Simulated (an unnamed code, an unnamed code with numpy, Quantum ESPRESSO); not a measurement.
# CeO2: band edges in two programs, part 2 of 2

Aim: do two plane-wave programs agree on the gap, masses and deformation potentials of CeO2?

Quantum ESPRESSO 7.5 and the unnamed code; DFT PBE, scalar-relativistic, plane waves, SSSP efficiency pseudopotentials (the session's first sound run).

So far, gap on the ground-state mesh (eV): step 2 (ground state, Quantum ESPRESSO, PBE, Quantum ESPRESSO) 1.86; step 9 (bands over the whole zone, the unnamed code, PBE) 1.87. Also hole density-of-states mass at 300 K (m_e): step 5 (transport from the interpolated bands, Quantum ESPRESSO, PBE, Quantum ESPRESSO with numpy) 8.22; step 11 (unnamed code with numpy, PAW set soft 1, PBE, the unnamed code with numpy) 8.2.

### 12. Deformation potentials, the unnamed code

Numbers from this step:

| Property | Result |
| --- | --- |
| bulk modulus | 171.7 GPa |
| conduction volume potential | -2.314 eV, from the electrostatic potential at the nuclei |
| valence volume potential | 0.533 eV, from the electrostatic potential at the nuclei |
| C11 | 329.1 GPa |
| C12 | 93 GPa |
| C44 | 47.6 GPa |
| Ξu of the L valleys | -0.758 eV, Herring-Vogt Xi_u of that conduction valley |
| Ξu of the X valleys | 0.856 eV, Herring-Vogt Xi_u of that conduction valley |
| effective acoustic potentials | 2.38 eV, electrons, as the scattering model takes them: the volume part, with a shear part where a uniaxial potential or b and d were obtained; below cubic symmetry the r.m.s. over the strain directions that were run, each counted once |
| volume deformation potential of the gap | -2.848 eV, dE_gap/dlnV |
| pressure coefficient of the gap | 16.6 meV/GPa |

Central differences at +-0.005; hydro per unit volume strain; trig: xy = yz = xz; mean over a degenerate set; potential at the nuclei: smooth potential under a Gaussian of 0.2 Å, mean over atoms; neither reference gives absolute potentials. Deformation, by row:

| strain | band | point | kx (Å⁻¹) | ky (Å⁻¹) | kz (Å⁻¹) | dE/d(strain), from the electrostatic potential at the nuclei (eV) | the same from the deepest semicore band (eV) | lowest branch less the mean (eV) | highest branch less the mean (eV) |
| --- | --- | --- | --- | --- | --- | --- | --- | --- | --- |
| hydro | conduction | L | -0.574 | 0.574 | -0.574 | -2.314 | - | - | - |
| hydro | conduction | X | -1.149 | 0 | 0 | -2.351 | - | - | - |
| hydro | valence | Γ-K 0.72 | 0 | 0.617 | -0.617 | 0.533 | - | - | - |
| zz | conduction | L | -0.574 | 0.574 | -0.574 | -2.316 | - | - | - |
| zz | conduction | X | -1.149 | 0 | 0 | -2.637 | - | - | - |
| zz | conduction | X | 0 | 0 | -1.149 | -1.782 | - | - | - |
| zz | valence | Γ-K 0.72 | 0 | 0.617 | -0.617 | 1.246 | - | - | - |
| zz | valence | Γ-K 0.72 | 0.617 | -0.617 | 0 | -0.891 | - | - | - |
| trig | conduction | L | -0.574 | 0.574 | -0.574 | 0.504 | 0.504 | - | - |
| trig | conduction | L | -0.574 | -0.574 | -0.574 | -1.516 | -1.516 | - | - |
| trig | conduction | X | -1.149 | 0 | 0 | 0.007 | 0.007 | - | - |
| trig | valence | Γ-K 0.72 | 0 | 0.617 | -0.617 | 0.044 | 0.044 | - | - |
| trig | valence | Γ-K 0.72 | -0.617 | 0 | -0.617 | -0.059 | -0.058 | - | - |

One per cent more volume, by uniform scaling, moves the gap of 1.86 eV by -28 meV.

### 13. Zone-centre phonons and dielectric response, the unnamed code

The force constants come from the linear response of the density to a displacement.

This step: DFT PBE, scalar-relativistic, plane waves, PAW; PAW set soft_1 (unnamed code).

Contents of input.yaml:

```yaml
crystal:
  lattice:
    - [0.0, 2.734459439, 2.734459439]
    - [2.734459439, 0.0, 2.734459439]
    - [2.734459439, 2.734459439, 0.0]
  atoms:
    - { symbol: Ce, position: [0.0, 0.0, 0.0] }
    - { symbol: O, position: [0.25, 0.25, 0.25] }
    - { symbol: O, position: [0.75, 0.75, 0.75] }
kpoints:
  mp_grid: { grid: [8, 8, 8] }
hamiltonian:
  xc: pbe
  pseudopotentials: { kind: paw, paw: { folder: soft_1 } }
scf:
  occupations: { method: fixed }
output:
  eigenvalues: true
phonons:
  method: dfpt
  dielectric: true
  rigid_motions: translations
```

Launch:

```
$ dft run input.yaml --threads 4 --pin off --max-ram 9216MiB --backend cpu --events-out ev --progress --plain --runs-dir out
```

Wall time 13 s (4 threads of Intel Xeon Platinum 8488C (Sapphire Rapids), shared host); peak memory 0.75 GiB.

This step gave:

```yaml
free_energy: -7716.0387 eV
vbm_k: 0, 0.25, -0.25
cbm_k: 0, 0, -0.5
point_group: m-3m
```

ε∞:

```
7.95 0.00 0.00
0.00 7.95 0.00
0.00 0.00 7.95
```

ε₀ (ions relaxed, fixed cell):

```
31.94  0.00  0.00
 0.00 31.94  0.00
 0.00  0.00 31.94
```

Born charge (rows field, columns displacement) (e), principal values of the symmetric part by kind of site:

| atom | atoms with these values | low | middle | high | mean |
| --- | --- | --- | --- | --- | --- |
| Ce1 | 1 | 5.75 | 5.75 | 5.75 | 5.75 |
| O2 | 2 | -2.88 | -2.88 | -2.88 | -2.88 |

In full for Ce1:

```
5.75 0.00 0.00
0.00 5.75 0.00
0.00 0.00 5.75
```

The ions raise the dielectric constant from 7.95 to 31.9, as means over the axes. At Γ itself the modes leave out the LO-TO term; with it the longitudinal polar modes lie above their transverse partners.

### 14. Results

```json
{
 "gap": "1.85 (Quantum ESPRESSO), 1.86 (unnamed code) eV",
 "electron conductivity mass": "3.49 (Quantum ESPRESSO), 3.45 (unnamed code) mₑ",
 "Seebeck, n-type 1e19 cm⁻³, 300 K": "-685 (Quantum ESPRESSO), -684 (unnamed code) µV/K",
 "Seebeck, p-type 1e19 cm⁻³, 300 K": "570 (Quantum ESPRESSO), 569 (unnamed code) µV/K",
 "volume deformation potential of the gap": "-2.81 (Quantum ESPRESSO), -2.85 (unnamed code) eV",
 "pressure coefficient of the gap": "16.1 (Quantum ESPRESSO), 16.6 (unnamed code) meV/GPa",
 "bulk modulus": "174 (Quantum ESPRESSO), 172 (unnamed code) GPa",
 "C44": "49.2 (Quantum ESPRESSO), 47.6 (unnamed code) GPa",
 "ε∞": "7.97 (Quantum ESPRESSO), 7.95 (unnamed code)",
 "static dielectric constant": "31.1 (Quantum ESPRESSO), 31.9 (unnamed code)"
}
```

**Reading.** The gaps differ by 13 meV. Among the quantities of the table that exceed 0.2 in their units, and the masses, the largest relative difference is in the C44 (3 %), and the median over these 10 is 1.1 %. The programs use different potentials, which explains part of the differences. Potentials of a single edge depend on each program's reference level, so only differences of edges are ranked here. The runs shown took CPU time: 53 s in the unnamed code, on shared hosts. The structure was relaxed in Quantum ESPRESSO beforehand. The strained runs behind the potentials are not shown. Semilocal functionals usually give gaps that are too small, and light masses that are too light along with them. Spin–orbit coupling is left out, which can shift and split bands of the heavier elements. The run has no spin, although the cell holds d or f elements that can carry moments. Heavy hole masses rest on level differences of a few meV, which the changing plane-wave count disturbs at this cutoff; they can be off by a quarter.

Calculation against experiment:

| quantity | measured | PBE, Quantum ESPRESSO | PBE |
| --- | --- | --- | --- |
| band gap (least gap) (eV) | 3.23 | 1.85 (-1.38 eV) | 1.86 (-1.37 eV) |

Measured values from pmc:10646950 (2023).

How well it matches: For the band gap, of the levels listed nearest comes PBE (-1.37 eV) and farthest PBE, Quantum ESPRESSO (-1.38 eV). Local and semilocal functionals usually give gaps below the measured ones. An optical gap can lie under the band gap by the exciton's binding. Spin-orbit coupling, left out here, can change the gap with such heavy elements. Zero-point and thermal motion shift the measured gap.

[Launcher and loader lines and one remark on files are left out of these logs.]

[Logs are printed without paths, hosts, clocks, repeated set-up lines and the standing remarks that a program may print on its own settings, such as how far it seeks lower states.]

[Hosts, paths, dates, database ids (printed as entryN), source tags and the programs' standing remarks are cut or masked in the printed files.]
